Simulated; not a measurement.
# The substitutional impurity I_O in Ga2O3 (R-3c) at charge 0, part 2 of 2

Aim: the structure, spin and electronic states of I_O in Ga2O3 (R-3c) with charge 0. The model is a cell of 80 host atoms with 1 O taken out and 1 I put in.

Plane-wave PAW DFT, PBEsol; relaxation and single points of a defect supercell.

So far: The structure; Relaxation, PBEsol.

## (3) Single point on the relaxed structure

Level of this step: plane-wave PAW DFT, PBEsol; single point of a neutral defect supercell on the structure relaxed with PBEsol; PAW set soft_1.

Defect states can disperse in a cell of this size, so the energy is taken again at a 2×2×2 shifted mesh, on the relaxed structure. This run also reports how far each state near the gap is spread, and the spin density at the nuclei.

The sampling is now a 2×2×2 shifted mesh.

Input file q0_M1.point/input.yaml:

```yaml
crystal:
  checkpoint: "../q0_M1.relax.run"
  host: checkpoint
basis:
  ecutwfc: 420
  xc_grid: 2
hamiltonian:
  xc: pbesol
  pseudopotentials: { kind: paw, paw: { folder: soft_1 }, xc_functional: pbe }
kpoints:
  mp_grid: { grid: [2, 2, 2], shift: [0.5, 0.5, 0.5] }
magnetization:
  spin_polarized: true
  initial_magnetization: 1
  spin_locking: { lock_magnetization: hard }
scf:
  occupations: { method: fermi_dirac, width: 0.01 }
  max_iter: 100
output:
  forces: true
  eigenvalues: true
  charged_corrections:
    epsilon: [4.48, 4.48, 4.34]
    static_epsilon: [13.08, 13.08, 18.82]
    defect_position: [0.625, 0.276392, 0.473608]
  eigenstates: { localisation: true }
  populations: true
  efg: {}
  band_densities: [{ bands: [v1, v1] }, { bands: [c1, c1] }]
  write_density: true
  write_potential: true
  volumetric_format: npy
checkpoint:
  read: "../q0_M1.relax.run"
  write: "../q0_M1.point.run"
  compress: false
  write_wavefunctions: false
  write_every: 100000
```

On the command line:

```
> dft run input.yaml --threads 4 --pin off --max-ram 7536MiB --backend cpu --events-out ev --progress --plain --runs-dir out
```

Numbers of over 12 decimals in the logs are rounded to 6 here.

Output:

```text
[...]
crystal.checkpoint: the structure is that of <dir>, a `relax` run, at its step 6: its result, under pbesol at a charge of 0 e; 80 atoms read, 0 with a starting moment; crystal.structure_sha256 for this input is
I: output.efg is read without spin–orbit coupling, which moves field gradients at and beside such atoms by some per cent and up to a factor of two; PAW files take it under magnetization.noncollinear and magnetization.spin_orbit
[...]
Crystal: 80 atoms, lattice volume = 776.784 Å³
Basis set: ecut = 420 eV, 15215 PW (Γ), exchange–correlation on 144×144×144 points (8 copies of the dense FFT grid, shifted against one another)
Bands: 438, of which v1, the nominal top of the filled ones, is band 358 counted from 1 (357 counted from 0)
Symmetry: 1 space group operations
[...]
k-points: 4 of 8 (time reversal used)
[...]
Stability of the state it starts from, as read at its close in the collinear treatment: not read negative (Ritz values of 1 − χ₀K, real part plus size of imaginary part, from 1.1 to 1.4, by its mixing steps under no symmetry); [...]
Starting moments: Σ|m| = 1 μB on 80 of 80 sites; this step starts from the density that it was given
[...]
iter 1 solved again at ethr=3.41e-7 eV; its pass at ethr=3.10e-3 eV (dr2=2.44e-3 eV) is discarded
[...]
SCF iter   7: F=-153597.885616 eV  HF=-153597.885616 eV  |F-HF|=2.24e-9  |Δ(HF+E_count)|=   1.01e-8  Δρ=7.43e-7 (↑7.37e-7 ↓7.43e-7)  dr2=1.25e-8  dr2_m=6.45e-10  M=1.000 μB ∫|m|=1.115 μB  ethr=1.40e-11  ⟨swp⟩=7.0  Hψ=20251  notcnv=0
SCF 1 converged in 7 iterations: F = -153597.885616 eV  dr2 = 1.25e-8
[...]
SCF converged after 7 iterations
[...]
Magnetization: 1.0000 μB (358.0000 up, 357.0000 down)
Absolute magnetization: 1.0127 μB (∫|ρ↑−ρ↓|, with the PAW one-centre terms)
[...]
Per-site moments (μB) at R_I (Å): [(0.00455511, 0.751024), (0.00512602, 0.784527), (0.0043019, 0.792469), [... 77 left out ...]
Free energy (F): -153597.885616 eV
[...]
Internal energy: -153597.885616 eV  (E = F + TS)
E sigma→0 (E₀):  -153597.885616 eV
Fermi energy:    13.190930 (↑ 13.981080, ↓ 11.423829) eV
[...]
--- Forces (eV/Å), atoms counted from 1 ---
  atom   1  Ga    -0.00728338    -0.00120248    -0.02080070
  atom   2  Ga     0.00140826    -0.00146685     0.01174238
  [... 12 atoms left out ...]
  atom  15  O     -0.02003196     0.01316259    -0.00072781
  [... 3 atoms left out ...]
  atom  19  O      0.02483782     0.03089568     0.00872634
  [... 22 atoms left out ...]
  atom  42  Ga     0.00497473     0.00664845     0.01962758
  [... 5 atoms left out ...]
  atom  48  I      0.02598215    -0.04439171    -0.00000384
  [... 4 atoms left out ...]
  atom  53  Ga    -0.00672172     0.00772202    -0.01384576
  atom  54  Ga    -0.00261047     0.00948461     0.01355345
  atom  55  O     -0.00035795     0.02313345     0.00154724
  [... 1 atom left out ...]
  atom  57  O     -0.02206309    -0.03183560     0.00096096
  [... 22 atoms left out ...]
  atom  80  O     -0.03876176    -0.00673961    -0.00793714
  max |Σ_I F_I| component: 1.21e-6 eV/Å
--- PAW observables at the nuclei: V_zz in 10²¹ V/m², potentials from the cell's mean, atoms counted from 1 ---
  atom   1  Ga V_zz =    +8.493944   η = 0.8069   by run symmetry: allowed
            electrostatic potential = -4134.883795 V   contact ρ = 191131.083601 e/Å³   contact ρ_s (e/Å³): all electrons +1.770969, valence +1.748353
  [... 26 lines on atoms farther from the defect left out ...]
  atom  15  O  V_zz =    -5.738982   η = 0.5085   by run symmetry: allowed
[...]
atom  19  O  V_zz =    +5.397428   η = 0.5537   by run symmetry: allowed
[...]
atom  42  Ga V_zz =    +8.459416   η = 0.8110   by run symmetry: allowed
[...]
atom  48  I  V_zz =   -20.811951   η = 0.9022   by run symmetry: allowed
[...]
atom  53  Ga V_zz =    -7.874110   η = 0.8171   by run symmetry: allowed
[...]
atom  54  Ga V_zz =    -7.869688   η = 0.8180   by run symmetry: allowed
[...]
atom  55  O  V_zz =    -5.728834   η = 0.5092   by run symmetry: allowed
[...]
atom  57  O  V_zz =    -4.332908   η = 0.8287   by run symmetry: allowed
[...]
atom  80  O  V_zz =    +5.391912   η = 0.5537   by run symmetry: allowed
[...]
--- Band table (eV; the first three rows and the last of 8) ---
[...]
[... further k-points left out ...]
--- Löwdin populations: 80 sites ---
  site symbol       q [e]    m [muB]
     0     Ga     12.1794     0.0193
     1     Ga     11.9883     0.0168
  [... 12 atoms left out ...]
    14      O      6.6632     0.0095
  [... 3 atoms left out ...]
    18      O      6.6659     0.0090
  [... 22 atoms left out ...]
    41     Ga     12.1794     0.0192
  [... 5 atoms left out ...]
    47      I     16.2091     0.0108
  [... 4 atoms left out ...]
    52     Ga     12.1363     0.0209
    53     Ga     12.1363     0.0209
    54      O      6.6631     0.0095
  [... 1 atom left out ...]
    56      O      6.6477     0.0099
  [... 22 atoms left out ...]
    79      O      6.6658     0.0090
  spilling = 0.002575 (of n_electrons = 715.000000)
--- Band densities, each state counted as filled ---
  window                                       electrons  max residual (eV)  cut levels
  bands: [v1, v1]                    1.000000 + 1.000000             1.9e-4           0
  bands: [c1, c1]                    1.000000 + 1.000000             2.1e-4           0
```

Wall time 4.4 min (4 threads of Intel Xeon Platinum 8259CL at 2.50GHz (Skylake/Cascade Lake), shared host); peak memory 4.5 GiB; 17 min of CPU time.

In the SCF lines HF is the Harris–Foulkes energy and dr2 the Hartree energy of the density residual, in eV; the loop may stop once dr2 is under the threshold and the program's other checks hold. Hψ counts applications of the Hamiltonian.

Under PBEsol at a 2×2×2 shifted mesh the largest force component on this structure is 0.04 eV/Å.

From eigenstates.tsv, first k-point; energies on the run's zero. The participation number counts the atoms that a state is spread over, of 80; bands count from 0.

| spin | band | energy (eV) | occupation | participation | largest share on | share |
| --- | --- | --- | --- | --- | --- | --- |
| down | 351 | 9.264 | 1.00 | 38.2 | O16 | 0.05 |
| down | 352 | 9.291 | 1.00 | 28.1 | O15 | 0.10 |
| down | 353 | 9.302 | 1.00 | 24.4 | O19 | 0.10 |
| down | 354 | 9.753 | 1.00 | 12.8 | I48 | 0.22 |
| down | 355 | 10.089 | 1.00 | 9.8 | I48 | 0.26 |
| down | 356 | 10.145 | 1.00 | 9.2 | I48 | 0.28 |
| down | 357 | 12.678 | 0.00 | 78.6 | Ga12 | 0.02 |
| down | 358 | 14.451 | 0.00 | 76.4 | Ga1 | 0.02 |
| down | 359 | 14.722 | 0.00 | 15.9 | Ga54 | 0.13 |
| down | 360 | 15.107 | 0.00 | 20.9 | Ga1 | 0.11 |
| down | 361 | 15.440 | 0.00 | 54.6 | Ga53 | 0.05 |
| up | 352 | 9.276 | 1.00 | 28.0 | O15 | 0.10 |
| up | 353 | 9.287 | 1.00 | 24.4 | O19 | 0.10 |
| up | 354 | 9.739 | 1.00 | 12.7 | I48 | 0.22 |
| up | 355 | 10.075 | 1.00 | 9.8 | I48 | 0.26 |
| up | 356 | 10.131 | 1.00 | 9.2 | I48 | 0.28 |
| up | 357 | 12.648 | 1.00 | 78.6 | Ga12 | 0.02 |
| up | 358 | 14.423 | 0.00 | 76.4 | Ga1 | 0.02 |
| up | 359 | 14.700 | 0.00 | 15.9 | Ga54 | 0.13 |
| up | 360 | 15.083 | 0.00 | 20.9 | Ga1 | 0.11 |
| up | 361 | 15.413 | 0.00 | 54.6 | Ga53 | 0.05 |
| up | 362 | 15.457 | 0.00 | 48.4 | Ga63 | 0.05 |

Löwdin populations of the atoms near the centre, and their excess over far atoms of the same element, which can also hold differences between inequivalent host sites (the log counts sites from 0):

```
atom  distance from the centre (Å)  electrons  excess
 I48                          0.19     16.209       -
Ga54                          2.35     12.136   0.151
Ga53                          2.36     12.136   0.151
Ga42                          2.48     12.179   0.194
 Ga1                          2.48     12.179   0.194
 O80                          2.66      6.666   0.017
 O19                          2.67      6.666   0.017
 O55                          2.83      6.663   0.015
```

The atoms' spheres hold 0.56 of the 1 μB, none over 0.02 μB.

Isotropic hyperfine couplings from the contact spin densities (Fermi contact term with core polarisation, no dipolar part), the largest:

| atom | isotope | distance from the centre (Å) | contact spin density (e/Å³) | A (MHz) |
| --- | --- | --- | --- | --- |
| I48 | 127I | 0.19 | 3.18 | 424.2 |
| Ga12 | 69Ga | 3.33 | 2.21 | 352.0 |
| Ga61 | 69Ga | 3.33 | 2.21 | 351.9 |
| Ga73 | 69Ga | 3.50 | 2.18 | 347.3 |
| Ga44 | 69Ga | 3.51 | 2.18 | 347.1 |
| Ga63 | 69Ga | 3.82 | 2.01 | 320.0 |
| Ga64 | 69Ga | 3.82 | 2.01 | 320.0 |
| Ga54 | 69Ga | 2.35 | 1.91 | 305.3 |
| Ga53 | 69Ga | 2.36 | 1.91 | 304.9 |
| Ga1 | 69Ga | 2.48 | 1.77 | 282.3 |

Spin density in the ac plane at fractional y = 0.276, through the centre, with atoms of Ga and O and I within 0.45 Å of it.

Ten even steps from '0' (-0.13 × 1e-2 e/Å³) to '9' (1.93 × 1e-2 e/Å³), each cell a mean:
```
102893011012100102693011012101
110143112210000000143111110000
010001012221100000000011111100
000000012102210000000011101110
000000112211221000001111211210
000000111122221000001111111111
000001111111111000011111111111
111111110000000000111111100001
011111100000000000111111000000
000111100000000000001110000000
001001100110000011110000121000
013420000121000012111000133100
002893000011100011001100011100
000253111110000001101100110000
000001011211100000111101122110
000000011002110000001101122221
000000111101211000000000122221
100000111111111000000000111122
110001111111111111111100011112
111111111111111111122110001111
111111110000110011222110000111
000111110000110000112110000111
001101110110011001101110221011
014730110132101013630010143101
```
Columns run along a (10.7 Å), rows up along c (10.7 Å). Atoms in or near the plane, at fractional coordinates: Ga at (0.32, 0.32), O at (0.12, 0.48), Ga at (0.32, 0.82), O at (0.13, 0.97), O at (0.87, 0.03), I at (0.62, 0.45), Ga at (0.82, 0.83), O at (0.88, 0.53), O at (0.63, 0.98).

Valence density in the ac plane at fractional y = 0.276, through the centre, with atoms of Ga and O and I within 0.45 Å of it. It is the smooth field of the valence electrons, not physical close to the nuclei.

Ten steps, logarithmic in the rise over the least value, from '0' (0 e/Å³) to '9' (12 e/Å³), each cell a mean:
```
236886422356542236886422356532
113677533334432113676533333321
111244434653221111234435764211
111011224897311211011224897321
332100012587522333200012477422
334310000134322234320000134322
234321000012211123431000011211
123332100000111112332100000011
012232211100001112222211110000
122222223321001223322222332100
245532224554211345543223465321
247874223576422358874322467532
236886422456421248998532246542
113676533334321135899642223332
111244435653211012467543222221
111011225996311111223333345421
233210012687422222111122247752
234421000244322233210000125653
234432000012211233321000012333
112332100000111123332100000111
111232211100000012333211110001
122222222321100122222223332100
235532123454311245532124565311
247874212466531247874213576531
```
Columns run along a (10.7 Å), rows up along c (10.7 Å). Atoms in or near the plane, at fractional coordinates: Ga at (0.32, 0.32), O at (0.12, 0.48), Ga at (0.32, 0.82), O at (0.13, 0.97), O at (0.87, 0.03), I at (0.62, 0.45), Ga at (0.82, 0.83), O at (0.88, 0.53), O at (0.63, 0.98).

Electrostatic potential energy in the ac plane at fractional y = 0.276, through the centre, with atoms of Ga and O and I within 0.45 Å of it. With pseudopotentials it is smooth inside the atoms' cores, unlike the true potential.

Values in eV, 13 rows by 16 columns, each cell a mean:
```
 11  -8 -23   1   6   3  -2  10  11  -8 -23   1   5   2   1  11
 13  14   9   8   6  11   7  13  14  14  10   7   8  12   6  13
 12  13  15  14   7  11   9   8  12  12  14  14   7  10   7   8
 10   6   9  14  14  10   6  10  12   7   7  12  14  11   7  10
 13   5   1   8  15  16  14  13  12   9   2   5  13  15  15  14
 12   4   6   8   8   3  13  12   0 -10   0   8  11   1   9  13
  9 -20 -18   9   9 -13  -1  12  -6 -15 -11  -5  12  -4 -12  10
 13   7  -9   1   5   6   9  14  10 -10 -12 -21   5   7   9  12
 13  15  15  11   8  16   7  11  14  13   4   0   6   3   8   7
  8   9  13  15  10   7   5   8  11  11  13  14  13   7  10   4
  9   7   5  11  15  14  12  13  11   3   3  11  15  14  10   6
 13  11   4   5  13  14  14  14  14   9   2   5  12  12  14  13
 10 -12  -2  10  11  -9   1  11   9 -12  -2  10   9 -16  -1  11
```
Columns run along a (10.7 Å; values clipped at the 3rd and 97th percentile), rows up along c (10.7 Å). Atoms in or near the plane, at fractional coordinates: Ga at (0.32, 0.32), O at (0.12, 0.48), Ga at (0.32, 0.82), O at (0.13, 0.97), O at (0.87, 0.03), I at (0.62, 0.45), Ga at (0.82, 0.83), O at (0.88, 0.53), O at (0.63, 0.98).

From the caveats of place-levels on the PBEsol run of this state at a 2×2×2 shifted mesh, each cut to its opening words:

- charge 0 (1 μB): a band-filling correction moves a carrier to the host's band edge, which changes its energy by -1.184 eV
- charge 0 (1 μB): its moments are held at its close (magnetization.spin_locking), by a field of 0.513 eV a Bohr magneton, and its energy and levels are of the state that this [...]

## (4) What came out

```json
{"charge": "0", "total moment": "1.00 μB, locked in the input", "energy gained in the first finished relaxation of this state as set up": "11.38 eV, from the randomly displaced start", "largest displacement from the ideal sites": "0.55 Å", "neighbours of I48": "Ga 2.38, Ga 2.38, Ga 2.49, Ga 2.49, O 2.84, O 2.84, O 2.84, O 2.84, O 2.88, O 2.88 Å", "move of I48 off its site": "0.20 Å", "states at the filling edge": "highest filled above lowest empty"}
```

In words: At charge 0 the cell relaxes by 11.38 eV from its start (a figure that depends in part on that start) in its first finished relaxation; after the last one (PBEsol) atoms stand up to 0.55 Å from the ideal sites. place-levels (PBEsol) holds charge 0 at 1 μB, and puts (+1/0) at 2.71 eV (with band filling) above the valence top, with a gap of 2.70 eV. The energy fell by 11.378 eV from the randomly displaced start; against the sites as typed, Ga1 ends farthest off, by 0.55 Å, once the mean shift is taken out. Under PBEsol at a 2×2×2 shifted mesh, the highest filled level lies above the lowest empty one, over k-points or spin channels, under a smearing of 0.01 eV. Under PBEsol at a 2×2×2 shifted mesh, the place-levels run that reads this state adds a band-filling term of -1.18 eV, which it does where it finds carriers beyond a band edge of the host. Under PBEsol the spin or a carrier reads as spread out; as far as it is, those hyperfine couplings shrink as the cell grows and aren't those of a centre alone. Limits: PBEsol makes the gap too small and tends to spread out bound carriers; spin–orbit coupling, which can matter with heavy atoms, is left out.

[Logs are printed without paths, hosts, clocks, repeated set-up lines and the standing remarks that a program may print on its own settings, such as how far it seeks lower states.]

[Hosts, paths, dates, database ids (printed as entryN), source tags and the programs' standing remarks are cut or masked in the printed files.]

[A defect's name tells the site on which it was built; relaxed atoms can leave that site.]

[For some hosts the program warned that the k-mesh of the response run may be too coarse for force constants and the static dielectric constant; such warnings are not shown here.]
